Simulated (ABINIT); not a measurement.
## BN (P6_3/mmc): a self-consistent loop beyond G0W0, cycle by cycle

Aim: iterate the self-energy on BN (P6_3/mmc) and follow the gap from cycle to cycle.

Method: PBE and many-body steps on it, plane waves, in ABINIT 10.8.3.

**The experiments to reproduce.**

- Gap 5.98 eV: direct gap suggested from cathodoluminescence and absorption; cathodoluminescence and optical absorption; bulk crystal (high-quality single crystal, earlier work) (quoted in “Near band gap photoluminescence properties of hexagonal boron nitride”, 2008, arxiv:0804.2760).

### 1. Set-up

Symmetry: P6_3/mmc, No. 194, hexagonal system. Conventional cell: a = 2.504 Å, b = 2.504 Å, c = 6.661 Å, α = 90.00°, β = 90.00°, γ = 120.00°. Nearest to B lie 3 N at 1.45 Å. Nearest to N lie 3 B at 1.45 Å. Farther neighbours and most contacts between anions are not listed.

The cell and positions come from the Crystallography Open Database and are kept as given unless a step says otherwise.

### 2. Empty states on the mesh, 6×6×2 mesh, 110 bands

This step: ABINIT 10.8.3; DFT, PBE, plane waves, norm-conserving pseudopotentials.

The sums over transitions need many empty states on a uniform mesh; this step solves for them.

run.abi

```
acell 3*1.0 Angstrom
rprim 
  2.503989999987 0.000000000003 0.000000000000
  -1.251994999996 2.168518950810 0.000000000000
  0.000000000000 0.000000000000 6.661200000000
ntypat 2
znucl 5 7
natom 4
typat 1 1 2 2
xred 
  0.333333333333 0.666666666667 0.250000000000
  0.666666666667 0.333333333333 0.750000000000
  0.333333333333 0.666666666667 0.750000000000
  0.666666666667 0.333333333333 0.250000000000
pp_dirpath "pseudos"
pseudos "B.upf, N.upf"
ecut 36
ngkpt 6 6 2
nshiftk 1
shiftk 0 0 0
kptopt 1
chksymbreak 0
irdden 1
istwfk *1
nband 110
prtvol 0
optdriver 6
gwr_task "HDIAGO"
paral_kgb 0
occopt 1
indata_prefix "in"
outdata_prefix "out"
tmpdata_prefix "tmp"
```

On the command line:

```
$ OMP_NUM_THREADS=1 mpirun -n 8 abinit run.abi > log
```

What it wrote:

```text
.Version 10.8.3 of ABINIT. v10.8.2 released Aug 2026.

 Symmetries : space group P6_3/m m c (#194); Bravais hP (primitive hexag.)
[... echo of the input left out ...]
== DATASET  1 ==================================================================
-   mpi_nproc: 8, omp_nthreads: 1 (-1 if OMP is not activated)

--- !DatasetInfo
iteration_state: {dtset: 1, }
dimensions: {natom: 4, nkpt: 14, mband: 110, nsppol: 1, nspinor: 1, nspden: 1, mpw: 2542, }
cutoff_energies: {ecut:  36.0, pawecutdg:  -1.0, }
[...]
Indirect band gap semiconductor
 Fundamental gap:     4.314 (eV)
   VBM:     2.782 (eV) at k: [ 3.3333E-01,  3.3333E-01,  5.0000E-01]
   CBM:     7.096 (eV) at k: [ 5.0000E-01,  0.0000E+00,  0.0000E+00]
 Direct gap:         4.670 (eV) at k: [ 3.3333E-01,  3.3333E-01,  5.0000E-01]

== END DATASET(S) ==============================================================
================================================================================

 -outvars: echo values of variables after computation  --------
           etotal      0.0000000000E+00
            nband         110
             nkpt          14
          spgroup         194
 [... the other variables as echoed above ...]

 Calculation completed.
```

Wall time 27 s (8 MPI ranks of Arm Neoverse V1, shared host); peak memory 3.2 GiB; 3.5 min of CPU time.

Numbers from this step:

- gap: 4.314 eV
- k of the valence top: 0.3333, 0.3333, 0.5
- k of the conduction bottom: 0.5, 0, 0
- least direct gap: 4.670 eV
- k points computed: 14
- lowest point of the top converged band, above the valence top: 98.0807 eV

On this mesh the gap is 4.314 eV.

The density comes from a self-consistent run that is not shown.

### 3. Screening, 6×6×2 mesh, 102 bands, screening to 163.3 eV

The RPA dielectric matrix is built and inverted for each q.

This step: RPA screening on PBE, plane waves, norm-conserving pseudopotentials.

run.abi, as its differences from that of step 2:

```diff
@@ -22,10 +22,11 @@
 chksymbreak 0
-irdden 1
 istwfk *1
-nband 110
-prtvol 0
-optdriver 6
-gwr_task "HDIAGO"
-paral_kgb 0
 occopt 1
+irdwfk 1
+optdriver 3
+nband 102
+ecuteps 6
+inclvkb 2
+awtr 1
+symchi 1
 indata_prefix "in"
```

What it wrote:

```text
.Version 10.8.3 of ABINIT. v10.8.2 released Aug 2026.

 Symmetries : space group P6_3/m m c (#194); Bravais hP (primitive hexag.)
[... echo of the input left out ...]
== DATASET  1 ==================================================================
-   mpi_nproc: 8, omp_nthreads: 1 (-1 if OMP is not activated)

--- !DatasetInfo
iteration_state: {dtset: 1, }
dimensions: {natom: 4, nkpt: 14, mband: 102, nsppol: 1, nspinor: 1, nspden: 1, mpw: 2542, }
cutoff_energies: {ecut:  36.0, pawecutdg:  -1.0, }
electrons: {nelect:   1.60000000E+01, charge:   0.00000000E+00, occopt:   1.00000000E+00, tsmear:   1.00000000E-02, }

 SCREENING: Calculation of the susceptibility and dielectric matrices

 Based on a program developped by R.W. Godby, V. Olevano, G. Onida, and L. Reining.
 Incorporated in ABINIT by V. Olevano, G.-M. Rignanese, and M. Torrent.
.Using double precision arithmetic ; gwpc =  8

[... cell and pseudopotentials left out ...]
--------------------------------------------------------------------------------

 ==== K-mesh for the wavefunctions ====
 Number of points in the irreducible wedge :    14
[... list of points left out ...]
 Together with 24 symmetry operations and time-reversal symmetry
 yields    72 points in the full Brillouin Zone.

 ==== Q-mesh for the screening function ====
 Number of points in the irreducible wedge :    14
[... list of points left out ...]
 Together with 24 symmetry operations and time-reversal symmetry
 yields    72 points in the full Brillouin Zone.

 setmesh: FFT mesh size selected  =    15x   15x   48
          total number of points  =        10800

 vcoul_init : cutoff-mode = AUXILIARY_FUNCTION
 q-points for optical limit:   1
     1)      0.000010    0.000020    0.000030

- screening: taking advantage of time-reversal symmetry
- Maximum band index for partially occupied states nbvw = 8
- Remaining bands to be divided among processors   nbcw = 94
- Number of bands treated by each node ~11

 Number of electrons calculated from density =   16.0000; Expected =   16.0000
 average of density, n =  0.065550
 r_s =    1.5386
 omega_plasma =   24.6969 [eV]

 calculating chi0 at frequencies [eV] :
  1    0.000000E+00    0.000000E+00
  2    0.000000E+00    2.469694E+01

--------------------------------------------------------------------------------
  q-point number  1        q = ( 0.000000, 0.000000, 0.000000) [r.l.u.]
--------------------------------------------------------------------------------
[... chi0 elements left out ...]
 For q-point:  0.000010 0.000020 0.000030
  dielectric constant =   4.2289
  dielectric constant without local fields =   4.5511

  Average fulfillment of the sum rule on Im[epsilon] for q-point    1 :     85.00  [%]
[... wings left out ...]
  q-point number  2        q = ( 0.166667, 0.000000, 0.000000) [r.l.u.]
--------------------------------------------------------------------------------
[... chi0 elements left out ...]
  Average fulfillment of the sum rule on Im[epsilon] for q-point    2 :     90.70  [%]

 [... 12 further q-points ...]
```

It took 15 s on 8 MPI ranks; peak memory 1 GiB; 2 min of CPU time.

This step gave:

```yaml
eps_infinity_with_local_fields_on_this_mesh_along_the_program_s_q_direction: 4.229
the_same_without_local_fields: 4.551
plasma_frequency: 24.70 eV
plane_waves_in_the_screening_matrix: 187
```

Local fields lower ε∞ by 7 %. On a Γ-centred mesh this coarse the value itself is usually too large, while a short band sum pulls it down.

### 4. G0W0

The self-energy is evaluated for the states that the input lists, and the levels follow from it, in one-shot runs by the linearised quasiparticle equation.

This step: G0W0 on PBE, plane waves, norm-conserving pseudopotentials.

run.abi, as its differences from that of step 3:

```diff
@@ -25,8 +25,19 @@
 irdwfk 1
-optdriver 3
+optdriver 4
 nband 102
+gwcalctyp 0
+ecutsigx 36
+symsigma 1
+nkptgw 3
+kptgw 
+  0.3333333333 0.3333333333 0.5000000000
+  0.5000000000 0.0000000000 0.0000000000
+  0.0000000000 0.0000000000 0.0000000000
+bdgw 
+  7 10
+  7 10
+  7 10
 ecuteps 6
-inclvkb 2
-awtr 1
-symchi 1
+irdscr 1
+ppmodel 1
 indata_prefix "in"
```

What it wrote:

```text
.Version 10.8.3 of ABINIT. v10.8.2 released Aug 2026.

 Symmetries : space group P6_3/m m c (#194); Bravais hP (primitive hexag.)
[... echo of the input left out ...]
== DATASET  1 ==================================================================
-   mpi_nproc: 8, omp_nthreads: 1 (-1 if OMP is not activated)

--- !DatasetInfo
iteration_state: {dtset: 1, }
dimensions: {natom: 4, nkpt: 14, mband: 102, nsppol: 1, nspinor: 1, nspden: 1, mpw: 2542, }
cutoff_energies: {ecut:  36.0, pawecutdg:  -1.0, }
electrons: {nelect:   1.60000000E+01, charge:   0.00000000E+00, occopt:   1.00000000E+00, tsmear:   1.00000000E-02, }

 SIGMA: Calculation of the GW corrections

 Based on a program developped by R.W. Godby, V. Olevano, G. Onida, and L. Reining.
 Incorporated in ABINIT by V. Olevano, G.-M. Rignanese, and M. Torrent.
.Using double precision arithmetic ; gwpc =  8

[... cell and pseudopotentials left out ...]
--------------------------------------------------------------------------------

 ==== K-mesh for the wavefunctions ====
 Number of points in the irreducible wedge :    14
[... list of points left out ...]
 Together with 24 symmetry operations and time-reversal symmetry
 yields    72 points in the full Brillouin Zone.

 ==== Q-mesh for screening function ====
 Number of points in the irreducible wedge :    14
[... list of points left out ...]
 Together with 24 symmetry operations and time-reversal symmetry
 yields    72 points in the full Brillouin Zone.

 vcoul_init : cutoff-mode = AUXILIARY_FUNCTION
 q-points for optical limit:   1
     1)      0.000010    0.000020    0.000030
 setmesh: FFT mesh size selected  =    24x   24x   72
          total number of points  =        41472

 Number of electrons calculated from density =   16.0000; Expected =   16.0000
 average of density, n =  0.065550
 r_s =    1.5386
 omega_plasma =   24.6969 [eV]

 === KS Band Gaps ===
  >>>> For spin  1
   Minimum direct gap =   4.6696 [eV], located at k-point      :   0.3333  0.3333  0.5000
   Fundamental gap    =   4.3142 [eV], Top of valence bands at :   0.3333  0.3333  0.5000
                                       Bottom of conduction at :   0.5000  0.0000  0.0000
 SIGMA fundamental parameters:
 PLASMON POLE MODEL  1
 number of plane-waves for SigmaX                 2481
 number of plane-waves for SigmaC and W            187
 number of plane-waves for wavefunctions          2481
 number of bands                                   102
 number of independent spin polarizations            1
 number of spinorial components                      1
 number of k-points in IBZ                          14
 number of q-points in IBZ                          14
 number of symmetry operations                      24
 number of k-points in BZ                           72
 number of q-points in BZ                           72
 number of frequencies for dSigma/dE                 9
 frequency step for dSigma/dE [eV]                0.25
 number of omega for Sigma on real axis              0
 max omega for Sigma on real axis  [eV]           0.00
 zcut for avoiding poles [eV]                     0.10

 EPSILON^-1 parameters (SCR file):
 dimension of the eps^-1 matrix on file            187
 dimension of the eps^-1 matrix used               187
 number of plane-waves for wavefunctions          2481
 number of bands                                   102
 number of q-points in IBZ                          14
 number of frequencies                               2
 number of real frequencies                          1
 number of imag frequencies                          1

 matrix elements of self-energy operator (all in [eV])

 Perturbative Calculation

--- !SelfEnergy_ee
iteration_state: {dtset: 1, }
kpoint     : [   0.333,    0.333,    0.500, ]
spin       : 1
KS_gap     :    4.670
QP_gap     :    6.099
Delta_QP_KS:    1.429
data: !SigmaeeData |
     Band     E0 <VxcDFT>   SigX SigC(E0)      Z dSigC/dE  Sig(E)    E-E0       E
        7   2.782 -16.631 -20.009   2.593   0.801  -0.248 -17.259  -0.629   2.153
        8   2.782 -16.631 -20.009   2.593   0.801  -0.248 -17.259  -0.629   2.153
        9   7.451 -10.920  -5.614  -4.339   0.828  -0.208 -10.119   0.801   8.252
       10   7.451 -10.920  -5.614  -4.339   0.828  -0.208 -10.119   0.801   8.252

--- !SelfEnergy_ee
iteration_state: {dtset: 1, }
kpoint     : [   0.500,    0.000,    0.000, ]
spin       : 1
KS_gap     :    4.750
QP_gap     :    6.123
Delta_QP_KS:    1.372
data: !SigmaeeData |
     Band     E0 <VxcDFT>   SigX SigC(E0)      Z dSigC/dE  Sig(E)    E-E0       E
        7   1.355 -14.859 -18.688   2.703   0.802  -0.248 -15.761  -0.903   0.452
        8   2.345 -16.390 -19.991   2.729   0.800  -0.251 -17.087  -0.697   1.648
[...]
--- !SelfEnergy_ee
iteration_state: {dtset: 1, }
kpoint     : [   0.000,    0.000,    0.000, ]
spin       : 1
KS_gap     :    6.581
QP_gap     :    7.669
Delta_QP_KS:    1.088
data: !SigmaeeData |
     Band     E0 <VxcDFT>   SigX SigC(E0)      Z dSigC/dE  Sig(E)    E-E0       E
[...]
8   1.476 -18.428 -22.813   3.340   0.808  -0.237 -19.273  -0.844   0.631
        9   8.056  -8.606  -4.434  -3.885   0.849  -0.178  -8.363   0.244   8.300
       10  13.045 -13.670  -7.110  -4.933   0.801  -0.249 -12.368   1.302  14.347

== END DATASET(S) ==============================================================
================================================================================

 -outvars: echo values of variables after computation  --------
           etotal      0.0000000000E+00
            nband         102
             nkpt          14
          spgroup         194
 [... the other variables as echoed above ...]

 Calculation completed.
```

Run time: 7.9 s. Hardware: 8 MPI ranks; peak memory 1.1 GiB; 62 s of CPU time.

Numbers from this step:

```yaml
g0w0_gap_on_the_points_computed: 5.618 eV
starting_gap_on_the_mesh: 4.314 eV
k_of_the_valence_top: 0.3333, 0.3333, 0.5
k_of_the_conduction_bottom: 0.5, 0, 0
z_at_the_valence_top: 0.801
z_at_the_conduction_bottom: 0.836
least_direct_g0w0_gap_on_the_computed_points: 6.099 eV
```

The gap on the mesh goes from 4.31 eV to 5.62 eV, a correction of +1.30 eV.

### 5. evGW0, cycle 1

This step: evGW0 on PBE, plane waves, norm-conserving pseudopotentials.

run.abi, as its differences from that of step 4:

```diff
@@ -27,14 +27,36 @@
 nband 102
-gwcalctyp 0
+gwcalctyp 10
 ecutsigx 36
 symsigma 1
-nkptgw 3
+nkptgw 14
 kptgw 
+  0.0000000000 0.0000000000 0.0000000000
+  0.1666666667 0.0000000000 0.0000000000
+  0.3333333333 0.0000000000 0.0000000000
+  0.5000000000 0.0000000000 0.0000000000
+  0.1666666667 0.1666666667 0.0000000000
+  0.3333333333 0.1666666667 0.0000000000
+  0.3333333333 0.3333333333 0.0000000000
+  0.0000000000 0.0000000000 0.5000000000
+  0.1666666667 0.0000000000 0.5000000000
+  0.3333333333 0.0000000000 0.5000000000
+  0.5000000000 0.0000000000 0.5000000000
+  0.1666666667 0.1666666667 0.5000000000
+  0.3333333333 0.1666666667 0.5000000000
   0.3333333333 0.3333333333 0.5000000000
-  0.5000000000 0.0000000000 0.0000000000
-  0.0000000000 0.0000000000 0.0000000000
 bdgw 
-  7 10
-  7 10
-  7 10
+  1 14
+  1 14
+  1 14
+  1 14
+  1 14
+  1 14
+  1 14
+  1 14
+  1 14
+  1 14
+  1 14
+  1 14
+  1 14
+  1 14
 ecuteps 6
```

What it wrote:

```text
.Version 10.8.3 of ABINIT. v10.8.2 released Aug 2026.

 Symmetries : space group P6_3/m m c (#194); Bravais hP (primitive hexag.)
[... echo of the input left out ...]
== DATASET  1 ==================================================================
-   mpi_nproc: 8, omp_nthreads: 1 (-1 if OMP is not activated)

--- !DatasetInfo
iteration_state: {dtset: 1, }
dimensions: {natom: 4, nkpt: 14, mband: 102, nsppol: 1, nspinor: 1, nspden: 1, mpw: 2542, }
cutoff_energies: {ecut:  36.0, pawecutdg:  -1.0, }
electrons: {nelect:   1.60000000E+01, charge:   0.00000000E+00, occopt:   1.00000000E+00, tsmear:   1.00000000E-02, }

 SIGMA: Calculation of the GW corrections

 Based on a program developped by R.W. Godby, V. Olevano, G. Onida, and L. Reining.
 Incorporated in ABINIT by V. Olevano, G.-M. Rignanese, and M. Torrent.
.Using double precision arithmetic ; gwpc =  8

[... cell and pseudopotentials left out ...]
--------------------------------------------------------------------------------

 ==== K-mesh for the wavefunctions ====
 Number of points in the irreducible wedge :    14
[... list of points left out ...]
 Together with 24 symmetry operations and time-reversal symmetry
 yields    72 points in the full Brillouin Zone.

 ==== Q-mesh for screening function ====
 Number of points in the irreducible wedge :    14
[... list of points left out ...]
 Together with 24 symmetry operations and time-reversal symmetry
 yields    72 points in the full Brillouin Zone.

 vcoul_init : cutoff-mode = AUXILIARY_FUNCTION
 q-points for optical limit:   1
     1)      0.000010    0.000020    0.000030
 setmesh: FFT mesh size selected  =    24x   24x   72
          total number of points  =        41472

 Number of electrons calculated from density =   16.0000; Expected =   16.0000
[...]
QP_gap     :    8.274
Delta_QP_KS:    1.734
data: !SigmaeeData |
     Band     E_DFT   <VxcDFT>   E(N-1)  <Hhartree>   SigX  SigC[E(N-1)]    Z     dSigC/dE  Sig[E(N)]  DeltaE  E(N)_pert E(N)_diago
[...]
--- !SelfEnergy_ee
iteration_state: {dtset: 1, }
kpoint     : [   0.333,    0.333,    0.500, ]
spin       : 1
KS_gap     :    4.670
QP_gap     :    6.099
Delta_QP_KS:    1.429
data: !SigmaeeData |
     Band     E_DFT   <VxcDFT>   E(N-1)  <Hhartree>   SigX  SigC[E(N-1)]    Z     dSigC/dE  Sig[E(N)]  DeltaE  E(N)_pert E(N)_diago
[...]
13    16.678   -13.030    16.678    29.709    -5.954    -5.492     0.793    -0.261   -11.773     1.257    17.935    18.263
       14    16.678   -13.030    16.678    29.709    -5.954    -5.492     0.793    -0.261   -11.773     1.257    17.935    18.263

 New Fermi energy :        1.819205E-01 Ha ,    4.950308E+00 eV
 New Exchange energy :    -6.706769E+00 Ha ,   -1.825005E+02 eV

 === QP Band Gaps ===
  >>>> For spin  1
   Minimum direct gap =   6.4210 [eV], located at k-point      :   0.3333  0.3333  0.5000
   Fundamental gap    =   5.9062 [eV], Top of valence bands at :   0.3333  0.3333  0.5000
                                       Bottom of conduction at :   0.5000  0.0000  0.0000

 writing QP data on file : out_QPS

 Convergence of QP corrections
 >>>>> For spin  1 <<<<<
.  kptgw no:  1; Maximum DeltaE = (   1.787   0.003) for band index: 13
.  kptgw no:  2; Maximum DeltaE = (   1.870  -0.000) for band index: 14
.  kptgw no:  3; Maximum DeltaE = (  -1.523   0.010) for band index:  1
[...]
.  kptgw no: 13; Maximum DeltaE = (  -1.526   0.001) for band index:  4
.  kptgw no: 14; Maximum DeltaE = (  -1.628   0.001) for band index:  6

== END DATASET(S) ==============================================================
================================================================================

 -outvars: echo values of variables after computation  --------
           etotal      0.0000000000E+00
            nband         102
             nkpt          14
          spgroup         194
 [... the other variables as echoed above ...]

 Calculation completed.
```

Wall time 2.7 min (8 MPI ranks); peak memory 2.1 GiB; 22 min of CPU time.

Numbers from this step:

- quasiparticle gap on the mesh: 5.906 eV
- gap of the density functional on the mesh: 4.314 eV
- k of the valence top: 0.3333, 0.3333, 0.5
- k of the conduction bottom: 0.5, 0, 0
- Z at the valence top: 0.801
- Z at the conduction bottom: 0.836
- least direct quasiparticle gap on the computed points: 6.421 eV

Against G0W0 in ABINIT (6×6×2 mesh, 102 bands, screening to 163.3 eV, Godby-Needs plasmon pole), the gap moves by +0.288 eV. This first cycle still uses the starting levels; it takes the full correction, at all points of the mesh, and its linearised value is 5.618 eV.

[end of part 1 of 3]

[Paths, hosts, dates, memory and timing lines, banners, echoed tables and standing remarks are left out of the program output.]

[Logs are printed without paths, hosts, clocks, repeated set-up lines and the standing remarks that a program may print on its own settings, such as how far it seeks lower states.]

[Runs of the session that timed out or met a known fault of the program may be left out.]

[Hosts, paths, dates, database ids (printed as entryN), source tags and the programs' standing remarks are cut or masked in the printed files.]

[G0W0 gaps are taken among the corrected bands and points alone; a level outside them can change the order at an edge.]

[Where the unnamed code stands beside ABINIT at settings called matched, ABINIT's density can come from a denser mesh and the files from another edition; pairs whose starting gaps differed by over 0.03 eV were left out, so agreement reads better than it is.]
